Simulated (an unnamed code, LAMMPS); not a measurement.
# Localised basis functions on aqueous Na+ and H2PO4-, 3.3 mol of salt per kg of water on Al(110) at 280 K (107 atoms)

Aim: test how closely localised support functions follow the reference on aqueous Na+ and H2PO4-, 3.3 mol of salt per kg of water on Al(110) at 280 K (107 atoms), and at what cost. A setting counts as converged where the r.m.s. difference of forces stays under 1 % of the r.m.s. force.

Method: Kohn-Sham DFT, PBE+D3(BJ), PAW (set soft_2), plane waves, in the unnamed code.

## 1. Starting point

The cell holds 107 atoms: 48 Al, 21 O, 1 P, 36 H and 1 Na. Its edges and angles: a = 12.150 Å, b = 11.455 Å, c = 19.619 Å, α = 90.0°, β = 90.0°, γ = 90.0°. It derives from Al (Al(110), 4 layers of 3 x 4 atoms, a = 4.05 A). 17 H2O, 1 Na+, 1 H2PO4- placed at random, at 1.26 g/cm³, on a fixed slab of Al(110), 4 layers of 3 x 4 atoms, a = 4.05 Å, under 10 Å of vacuum; overlaps pushed apart, then 10 ps at 420 K with 12-6 metals of Heinz, Vaia, Farmer and Naik (J. Phys. Chem. C 112, 17281 (2008)); Joung-Cheatham ions (J. Phys. Chem. B 112, 9020 (2008)); MMFF94 bonds, angles, torsions, charges and radii (Halgren, J. Comput. Chem. 17, 490 (1996)) in harmonic and 12-6 forms; SPC/E water (Berendsen, Grigera and Straatsma, J. Phys. Chem. 91, 6269 (1987)). Snapshot after 20 ps at 280 K and fixed volume. Regions: solid, 48 atoms (48 Al); liquid, 59 atoms (21 O, 1 P, 36 H and 1 Na). Vacuum lies along c.

What the set-up can't give: The network of contacts between molecules at the start is that of the classical potential that made the cell, and needn't be the one that DFT or experiment would give. Beside vacuum, support functions can miss their usual error bounds without a warning. The Brillouin zone is sampled at Γ only, in a cell whose shortest periodic width is 11 Å.

## 2. The classical run that made the cell

A classical potential makes the cell.

This step: classical MD, 12-6 metals of Heinz, Vaia, Farmer and Naik (J. Phys. Chem. C 112, 17281 (2008)); Joung-Cheatham ions (J. Phys. Chem. B 112, 9020 (2008)); MMFF94 bonds, angles, torsions, charges and radii (Halgren, J. Comput. Chem. 17, 490 (1996)) in harmonic and 12-6 forms; SPC/E water (Berendsen, Grigera and Straatsma, J. Phys. Chem. 91, 6269 (1987)) (LAMMPS 22 Jul 2025 - Update 4).

in.lmp

```
# aqueous Na+ and H2PO4-, 3.3 mol of salt per kg of water on Al(110)
units real
atom_style full
boundary p p p
bond_style harmonic
angle_style harmonic
dihedral_style opls
improper_style harmonic
special_bonds lj 0 0 0.5 coul 0 0 0.75
read_data data.lmp
group solid id <= 48
group liq subtract all solid
fix hold solid setforce 0 0 0
neigh_modify exclude group solid solid
neigh_modify delay 0 every 1 check yes one 4000
comm_modify cutoff 12.0
timestep 0.5
thermo_style custom step time temp pe press density
compute tl liq temp
thermo_modify temp tl
thermo_modify norm yes
# push overlapping molecules apart
pair_style soft 2.6
pair_coeff * * 0.0
variable a equal ramp(1,60)
fix ad all adapt 1 pair soft a * * v_a
velocity liq create 420 45397 mom yes dist gaussian
fix lim liq nve/limit 0.03
fix lan liq langevin 420 420 50 45398 zero yes
thermo 1000
run 3000 post no
unfix ad
pair_style lj/cut/coul/long 9.0
pair_modify mix arithmetic
# [... 27 lines left out ...]
compute msd liq msd com yes
thermo 5000
fix md liq nvt temp 280 280 100
run 20000 post no
print "== T280: mean square displacement over the hold $(c_msd[4]:%.2f) A^2"
unfix md
uncompute msd
write_dump all custom T280.dump id type xs ys zs modify sort id
```

Started as:

```console
$ lmp -in in.lmp -log none -nocite
```

Numbers of over 12 decimals in the logs are rounded to 6 here.

Output:

```text
LAMMPS (22 Jul 2025 - Update 4)
Reading data file ...
  orthogonal box = (0 0 0) to (12.15 11.45513 19.61886)
  107 atoms
  orthogonal box = (0 0 0) to (12.15 11.45513 19.61886)
  40 bonds
  25 angles
  6 dihedrals
WARNING: Temperature for thermo pressure is not for group all
   Step          Time           Temp          PotEng         Press         Density
         0   0              420           -0.069461511    3219.7869      1.0468063
      1000   500            445.94118      0.0078120223   2872.0909      1.0468063
      2000   1000           364.76867     -0.056538753    5373.9819      1.0468063
      3000   1500           423.69631      0.017024625   -1435.2676      1.0468063
PPPM initialization ...
  G vector (1/distance) = 0.2854123
  grid = 8 8 9
  estimated relative force accuracy = 5.9172206e-05
[... 21 lines left out ...]
      2000   1000           606.37179     -5.8942649     -3939.4607      1.0468063
[... 5 lines left out ...]
WARNING: Neighbor exclusions used with KSpace solver may give inconsistent Coulombic energies
   Step          Time           Temp          PotEng         Press         Density
[... 4 lines left out ...]
WARNING: Neighbor exclusions used with KSpace solver may give inconsistent Coulombic energies
   Step          Time           Temp          PotEng         Press         Density
[... 2 lines left out ...]
     25000   24000          348.02619     -6.2512105      201.45211      1.0468063
     30000   29000          236.4938      -6.2657875     -1567.0354      1.0468063
     35000   34000          283.23868     -6.2654655     -1876.7697      1.0468063
     37000   36000          274.80686     -6.3270352     -963.77366      1.0468063
== T280: mean square displacement over the hold 5.25 A^2
```

The input also reads data.lmp (atoms, bonds and types; not printed here).

## 3. Plane-wave single point

This run is the reference for what follows, at a cutoff of 420 eV.

input.yaml

```yaml
crystal:
  lattice:
    - [12.15, 0.0, 0.0]
    - [0.0, 11.45513, 0.0]
    - [0.0, 0.0, 19.61886]
  atoms:
    - { symbol: Al, position: [0.16667, 0.125, 0.0] }
    - { symbol: Al, position: [0.5, 0.125, 0.0] }
    - { symbol: Al, position: [0.83333, 0.125, 0.0] }
    - { symbol: Al, position: [0.16667, 0.375, 0.0] }
    - { symbol: Al, position: [0.5, 0.375, 0.0] }
    - { symbol: Al, position: [0.83333, 0.375, 0.0] }
    - { symbol: Al, position: [0.16667, 0.625, 0.0] }
    - { symbol: Al, position: [0.5, 0.625, 0.0] }
    - { symbol: Al, position: [0.83333, 0.625, 0.0] }
    - { symbol: Al, position: [0.16667, 0.875, 0.0] }
    - { symbol: Al, position: [0.5, 0.875, 0.0] }
    - { symbol: Al, position: [0.83333, 0.875, 0.0] }
    - { symbol: Al, position: [0.0, 0.0, 0.07299] }
    - { symbol: Al, position: [0.33333, 0.0, 0.07299] }
    - { symbol: Al, position: [0.66667, 0.0, 0.07299] }
    - { symbol: Al, position: [0.0, 0.25, 0.07299] }
    - { symbol: Al, position: [0.33333, 0.25, 0.07299] }
    - { symbol: Al, position: [0.66667, 0.25, 0.07299] }
    - { symbol: Al, position: [0.0, 0.5, 0.07299] }
    - { symbol: Al, position: [0.33333, 0.5, 0.07299] }
    - { symbol: Al, position: [0.66667, 0.5, 0.07299] }
    - { symbol: Al, position: [0.0, 0.75, 0.07299] }
    - { symbol: Al, position: [0.33333, 0.75, 0.07299] }
    - { symbol: Al, position: [0.66667, 0.75, 0.07299] }
    - { symbol: Al, position: [0.16667, 0.125, 0.14597] }
    - { symbol: Al, position: [0.5, 0.125, 0.14597] }
    - { symbol: Al, position: [0.83333, 0.125, 0.14597] }
    - { symbol: Al, position: [0.16667, 0.375, 0.14597] }
    - { symbol: Al, position: [0.5, 0.375, 0.14597] }
    - { symbol: Al, position: [0.83333, 0.375, 0.14597] }
    - { symbol: Al, position: [0.16667, 0.625, 0.14597] }
    - { symbol: Al, position: [0.5, 0.625, 0.14597] }
    - { symbol: Al, position: [0.83333, 0.625, 0.14597] }
    - { symbol: Al, position: [0.16667, 0.875, 0.14597] }
    - { symbol: Al, position: [0.5, 0.875, 0.14597] }
    - { symbol: Al, position: [0.83333, 0.875, 0.14597] }
    - { symbol: Al, position: [0.0, 0.0, 0.21896] }
    - { symbol: Al, position: [0.33333, 0.0, 0.21896] }
    - { symbol: Al, position: [0.66667, 0.0, 0.21896] }
    - { symbol: Al, position: [0.0, 0.25, 0.21896] }
    - { symbol: Al, position: [0.33333, 0.25, 0.21896] }
    - { symbol: Al, position: [0.66667, 0.25, 0.21896] }
    - { symbol: Al, position: [0.0, 0.5, 0.21896] }
    - { symbol: Al, position: [0.33333, 0.5, 0.21896] }
    - { symbol: Al, position: [0.66667, 0.5, 0.21896] }
    - { symbol: Al, position: [0.0, 0.75, 0.21896] }
    - { symbol: Al, position: [0.33333, 0.75, 0.21896] }
    - { symbol: Al, position: [0.66667, 0.75, 0.21896] }
    - { symbol: O, position: [0.20271, 0.44111, 0.32173] }
    - { symbol: P, position: [0.13114, 0.33886, 0.35653] }
    - { symbol: O, position: [0.01608, 0.38397, 0.3726] }
    - { symbol: O, position: [0.18558, 0.33903, 0.42916] }
    - { symbol: O, position: [0.15348, 0.22261, 0.32258] }
    - { symbol: H, position: [0.27692, 0.40898, 0.31345] }
    - { symbol: H, position: [0.15628, 0.40458, 0.45502] }
    - { symbol: O, position: [0.8973, 0.2432, 0.44735] }
    - { symbol: H, position: [0.93582, 0.30835, 0.42322] }
    - { symbol: H, position: [0.81611, 0.25748, 0.44668] }
    - { symbol: O, position: [0.66501, 0.31526, 0.39094] }
    - { symbol: H, position: [0.71913, 0.35018, 0.35839] }
    - { symbol: H, position: [0.58932, 0.34354, 0.37962] }
    - { symbol: O, position: [0.17576, 0.66246, 0.32266] }
    - { symbol: H, position: [0.18182, 0.57544, 0.32419] }
    - { symbol: H, position: [0.11213, 0.68815, 0.3513] }
    - { symbol: O, position: [0.80873, 0.87373, 0.35779] }
    - { symbol: H, position: [0.74249, 0.92154, 0.36945] }
    - { symbol: H, position: [0.87678, 0.92079, 0.36598] }
    - { symbol: O, position: [0.03582, 0.07905, 0.3785] }
    - { symbol: H, position: [0.01503, 0.11459, 0.42324] }
    - { symbol: H, position: [0.0735, 0.13891, 0.34966] }
    - { symbol: O, position: [0.83187, 0.39653, 0.3127] }
    - { symbol: H, position: [0.90658, 0.38794, 0.33348] }
    - { symbol: H, position: [0.81172, 0.48111, 0.31073] }
    - { symbol: O, position: [0.06852, 0.51043, 0.51374] }
    - { symbol: H, position: [0.01229, 0.53649, 0.54771] }
    - { symbol: H, position: [0.04821, 0.54032, 0.46753] }
    - { symbol: O, position: [0.46232, 0.61751, 0.33449] }
    - { symbol: H, position: [0.49498, 0.69718, 0.33953] }
    [... 23 atom lines left out ...]
    - { symbol: H, position: [0.68592, 0.10445, 0.35852] }
    - { symbol: H, position: [0.63344, 0.08227, 0.43405] }
    - { symbol: O, position: [0.83951, 0.14585, 0.30946] }
    - { symbol: H, position: [0.913, 0.12314, 0.32819] }
    - { symbol: H, position: [0.83314, 0.23288, 0.30879] }
    - { symbol: Na, position: [0.25181, 0.07016, 0.34253] }
kpoints:
  mp_grid: { grid: [1, 1, 1] }
hamiltonian:
  xc: pbe
  dispersion: d3bj
scf:
  occupations: { method: gaussian, width: 0.05 }
output:
  forces: true
  populations: true
  dos:
    method: { smearing: { sigma: 0.08 } }
    de: 0.1
    projected:
      site_lists:
        Al: [Al]
        H: [H]
        Na: [Na]
        O: [O]
        P: [P]
        solid: [0, 1, 2, 3, 4, 5, 6, 7, 8, 9, 10, 11, 12, 13, 14, 15, 16, 17, 18, 19, 20, 21, 22, 23, 24, 25, 26, 27, 28, 29, 30, 31, 32, 33, 34, 35, 36, 37, 38, 39, 40, 41, 42, 43, 44, 45, 46, 47]
        liquid: [48, 49, 50, 51, 52, 53, 54, 55, 56, 57, 58, 59, 60, 61, 62, 63, 64, 65, 66, 67, 68, 69, 70, 71, 72, 73, 74, 75, 76, 77, 78, 79, 80, 81, 82, 83, 84, 85, 86, 87, 88, 89, 90, 91, 92, 93, 94, 95, 96, 97, 98, 99, 100, 101, 102, 103, 104, 105, 106]
  eigenvalues: true
  write_density: true
  write_potential: true
  volumetric_format: npy
  elf: true
```

Started as:

```console
$ dft run input.yaml --threads 4 --pin off --max-ram 8192MiB --backend cpu --events-out ev --progress --plain --runs-dir out
```

Output:

```text
Engine: dft, aarch64-unknown-linux-gnu
Pseudopotentials: kind: paw
Pseudopotential: Al, paw, valence charge 3, recommended cutoff 420 eV (normal), Al.paw
Pseudopotential: O, paw, valence charge 6, recommended cutoff 420 eV (normal), O.paw
Pseudopotential: P, paw, valence charge 5, recommended cutoff 420 eV (normal), P.paw
Pseudopotential: H, paw, valence charge 1, recommended cutoff 420 eV (normal), H.paw
Pseudopotential: Na, paw, valence charge 9, recommended cutoff 420 eV (normal), Na.paw
[... 5 lines on functional and potentials left out ...]
Crystal: 107 atoms, lattice volume = 2730.550 Å³
Basis set: ecut = 420 eV, 53391 PW (Γ), exchange–correlation on 180×160×270 points (8 copies of the dense FFT grid, shifted against one another)
Bands: 267, of which v1, the nominal top of the filled ones, is band 160 counted from 1 (159 counted from 0)
Symmetry: 1 space group operations
Space group: P1 (ITA 1), of the structure as read, at distance tolerance 1.4e-4 Å
k-points: 1
[... 11 lines on functional and potentials left out ...]
Initial density: superposition of atomic densities (neutral atoms: chi_scale 0, normalization atom), corrected by the library's trained network
Initial wavefunctions: pseudopotential atomic-orbital guess
Functional: x = pbe(κ = 0.804, μ = 0.219515), c = pbe(β = 0.066725)
SCF iter   1: F=—  HF=-40527.902712 eV  |F-HF|=—  |Δ(HF+E_count)|=         —  Δρ=4.18e-3  dr2=1.29e0  ethr=1.77e-3  ⟨swp⟩=7.0  Hψ=1362  notcnv=0  defer=72
preconditioner: auto → LDOS  [metal: Δε(μ)=0.027 eV  Ē_g=8.580 eV  σ=0.050 eV  W_gap=0.30  n_scr=318 (ndim 8)  ℏωp=11.7 eV  f_vac=0.433  D(μ)=67.20/eV (n_scr^D=430)  β→1.0]
SCF iter   2: F=—  HF=-40527.632284 eV  |F-HF|=—  |Δ(HF+E_count)|=   2.70e-1  Δρ=2.41e-3  dr2=3.36e-1  ethr=4.03e-4  ⟨swp⟩=3.0  Hψ=418  notcnv=0  defer=94
SCF iter   3: F=—  HF=-40527.621778 eV  |F-HF|=—  |Δ(HF+E_count)|=   1.05e-2  Δρ=1.42e-3  dr2=1.61e-1  ethr=1.05e-4  ⟨swp⟩=3.0  Hψ=332  notcnv=0  defer=94
SCF iter   4: F=—  HF=-40527.619710 eV  |F-HF|=—  |Δ(HF+E_count)|=   2.07e-3  Δρ=1.47e-3  dr2=1.01e-1  ethr=5.04e-5  ⟨swp⟩=3.0  Hψ=316  notcnv=0  defer=94
SCF iter   5: F=—  HF=-40527.604801 eV  |F-HF|=—  |Δ(HF+E_count)|=   1.49e-2  Δρ=5.88e-4  dr2=3.66e-2  ethr=3.17e-5  ⟨swp⟩=2.0  Hψ=418  notcnv=0  defer=94
SCF iter   6: F=—  HF=-40527.601080 eV  |F-HF|=—  |Δ(HF+E_count)|=   3.72e-3  Δρ=3.32e-4  dr2=1.40e-2  ethr=1.14e-5  ⟨swp⟩=2.0  Hψ=324  notcnv=0  defer=94
SCF iter   7: F=—  HF=-40527.600128 eV  |F-HF|=—  |Δ(HF+E_count)|=   9.52e-4  Δρ=2.36e-4  dr2=5.73e-3  ethr=4.37e-6  ⟨swp⟩=2.0  Hψ=311  notcnv=0  defer=94
SCF iter   8: F=—  HF=-40527.599939 eV  |F-HF|=—  |Δ(HF+E_count)|=   1.89e-4  Δρ=1.59e-4  dr2=2.64e-3  ethr=1.79e-6  ⟨swp⟩=2.0  Hψ=312  notcnv=0  defer=94
SCF iter   9: F=—  HF=-40527.599831 eV  |F-HF|=—  |Δ(HF+E_count)|=   1.08e-4  Δρ=7.49e-5  dr2=8.04e-4  ethr=8.25e-7  ⟨swp⟩=2.0  Hψ=312  notcnv=0  defer=94
SCF iter  10: F=—  HF=-40527.599824 eV  |F-HF|=—  |Δ(HF+E_count)|=   6.54e-6  Δρ=4.63e-5  dr2=2.72e-4  ethr=2.51e-7  ⟨swp⟩=2.0  Hψ=211  notcnv=0  defer=94
SCF iter  11: F=—  HF=-40527.599830 eV  |F-HF|=—  |Δ(HF+E_count)|=   5.48e-6  Δρ=2.82e-5  dr2=7.56e-5  ethr=8.52e-8  ⟨swp⟩=2.0  Hψ=306  notcnv=0  defer=94
SCF iter  12: F=—  HF=-40527.601732 eV  |F-HF|=—  |Δ(HF+E_count)|=   1.90e-3  Δρ=1.70e-5  dr2=2.07e-5  ethr=2.36e-8  ⟨swp⟩=2.0  Hψ=331  notcnv=0  defer=94
SCF iter  13: F=—  HF=-40527.601733 eV  |F-HF|=—  |Δ(HF+E_count)|=   7.44e-7  Δρ=1.08e-5  dr2=7.13e-6  ethr=6.46e-9  ⟨swp⟩=2.0  Hψ=333  notcnv=0  defer=94
SCF iter  14: F=—  HF=-40527.601733 eV  |F-HF|=—  |Δ(HF+E_count)|=   3.29e-8  Δρ=6.78e-6  dr2=2.55e-6  ethr=2.23e-9  ⟨swp⟩=2.0  Hψ=333  notcnv=0  defer=94
SCF iter  15: F=—  HF=-40527.601733 eV  |F-HF|=—  |Δ(HF+E_count)|=   2.19e-8  Δρ=4.20e-6  dr2=1.08e-6  ethr=7.96e-10  ⟨swp⟩=2.0  Hψ=334  notcnv=0  defer=94
SCF iter  16: F=—  HF=-40527.601733 eV  |F-HF|=—  |Δ(HF+E_count)|=   4.28e-9  Δρ=2.83e-6  dr2=5.16e-7  ethr=3.36e-10  ⟨swp⟩=2.0  Hψ=315  notcnv=0  defer=94
SCF iter  17: F=—  HF=-40527.601733 eV  |F-HF|=—  |Δ(HF+E_count)|=   1.65e-8  Δρ=1.74e-6  dr2=2.15e-7  ethr=1.61e-10  ⟨swp⟩=2.0  Hψ=321  notcnv=0  defer=94
SCF iter  18: F=-40527.601733 eV  HF=-40527.601733 eV  |F-HF|=3.29e-8  |Δ(HF+E_count)|=   2.20e-9  Δρ=1.11e-6  dr2=8.90e-8  ethr=3.13e-11  ⟨swp⟩=31.0  Hψ=3233  notcnv=0
SCF 1 converged in 18 iterations: F = -40527.601733 eV  dr2 = 8.90e-8
  greatest PAW one-centre occupation: 0.999 electrons in one spin orbital (limit 2), on the Na atom at site 106 (counted from 0), in its partial waves of l = 0
WARN: The output density's exchange-correlation potential varies sharply where the density is thin. Do not read a vacuum level from v_tot or v_xc, or from such a field of the output density. On a cell that repeats whose density bears no net charge and no dipole along the vacuum's axis use v_es (v_loc + v_h of the components); [...]
SCF converged after 18 iterations
Free energy (F): -40527.601733 eV
Harris-Foulkes:  -40527.601733 eV  (|F-HF|=3.29e-8)
Internal energy: -40527.494365 eV  (E = F + TS)
E sigma→0 (E₀):  -40527.548049 eV
Entropy (-TS):   -0.107368 eV (-1.003 meV/atom)
Fermi energy:    0.801310 eV
--- Per-component energies (eV) ---
  E_band       = -2345.090332
  E_kinetic    = 5399.577892
  E_local      = -72249.015620  (includes V_loc(G=0)·N_el)
  E_nonlocal   = 1722.429504
  E_hartree    = 33804.734244
  E_xc         = -3824.635307
  E_vxc        = -3820.280007  (∫ρ·V_xc dr)
  E_paw        = -26611.434979  (= ΣΔE_a)
  E_vpaw       = -1007.270814  (= ΣTr[D̂ρ^β])
  E_aug_tail   = 0.010404  (compensation charges beyond the density's cutoff)
  E_ewald      = 21244.542220
  E_disp       = -13.702724  (pairwise vdW)
  E_smearing   = -0.107368  (= −TS)
  E_closure    = 0.000000  (closes the sum)
  Σ components = -40527.601733   (vs F -40527.601733, Δ=0.00e0)
--- Forces (eV/Å), atoms counted from 1 ---
  atom   1  Al    -0.00485163    -0.09235186    -0.08364646
  atom   2  Al    -0.03496726    -0.06157364    -0.00071578
  atom   3  Al    -0.00447418    -0.04939529    -0.06819082
  atom   4  Al    -0.02107390     0.07092617    -0.14760814
  atom   5  Al    -0.04911027     0.08729813    -0.05872784
  atom   6  Al    -0.00303321     0.08236488    -0.13186428
  atom   7  Al     0.03171552    -0.07466362     0.03883085
  atom   8  Al    -0.07752596    -0.08566644    -0.04323742
  atom   9  Al    -0.03797231    -0.06527391    -0.06438546
  atom  10  Al     0.01312756     0.03849460    -0.01610366
  atom  11  Al    -0.02771959     0.12750737    -0.10433357
  atom  12  Al    -0.01975108     0.07677570    -0.14267609
  atom  13  Al     0.05362651    -0.00223651     0.13448376
  atom  14  Al    -0.01895065    -0.00600257     0.10535619
[...]
atom 106  H      0.23551772    -1.00386174     0.30656509
  atom 107  Na     0.11339697    -0.37882580     1.13199380
  max |Σ_I F_I| component: 1.93e-4 eV/Å
--- Band table (eV) ---
  k-point 0: bands = ["-50.6379", "-24.3107", "-22.7010", "-22.6032", [... 251 levels ...], "6.0865", "6.1342", "6.1635", "6.1968", "6.2301", "6.3011", "6.3497", "6.3868", "6.4639", "6.4762", "6.5371", "6.5477"]
--- Löwdin populations: 107 sites ---
  site symbol       q [e]
     0     Al      2.9385
     1     Al      2.9303
     2     Al      2.9297
[...]
106     Na      8.2296
  spilling = 0.013103 (of n_electrons = 320.000000)
```

The job ended after 37 s (4 threads of Arm Neoverse V2, shared host; peak memory 2.6 GiB).

In the SCF lines HF is the Harris–Foulkes energy and dr2 the Hartree energy of the density residual, in eV; the loop may stop once dr2 is under the threshold and the program's other checks hold. Hψ counts applications of the Hamiltonian.

The program notes that the exchange-correlation potential is rough where the density is thin.

The run gave:

```
free energy                             : -40527.6017 eV
free energy per atom                    : -378.7626 eV/atom
SCF cycles                              : 18
r.m.s. force component                  : 0.4753 eV/Å
longest force                           : 1.821 eV/Å
Fermi energy                            : 0.8013 eV
levels partly filled by over 2 per cent : 5
spilling of the projection              : 0.0131
```

The r.m.s. force component of 0.48 eV/Å sets the scale for the differences below.

[end of part 1 of 3]

[Logs are printed without paths, hosts, clocks, repeated set-up lines and the standing remarks that a program may print on its own settings, such as how far it seeks lower states.]

[Hosts, paths, dates, database ids (printed as entryN), source tags and the programs' standing remarks are cut or masked in the printed files.]

[The MMFF94 radii named for the starting cell were scaled by 0.96; in molecules described by MMFF94, hydrogen bound to N, O or S took a small fixed 12-6 site in their place.]
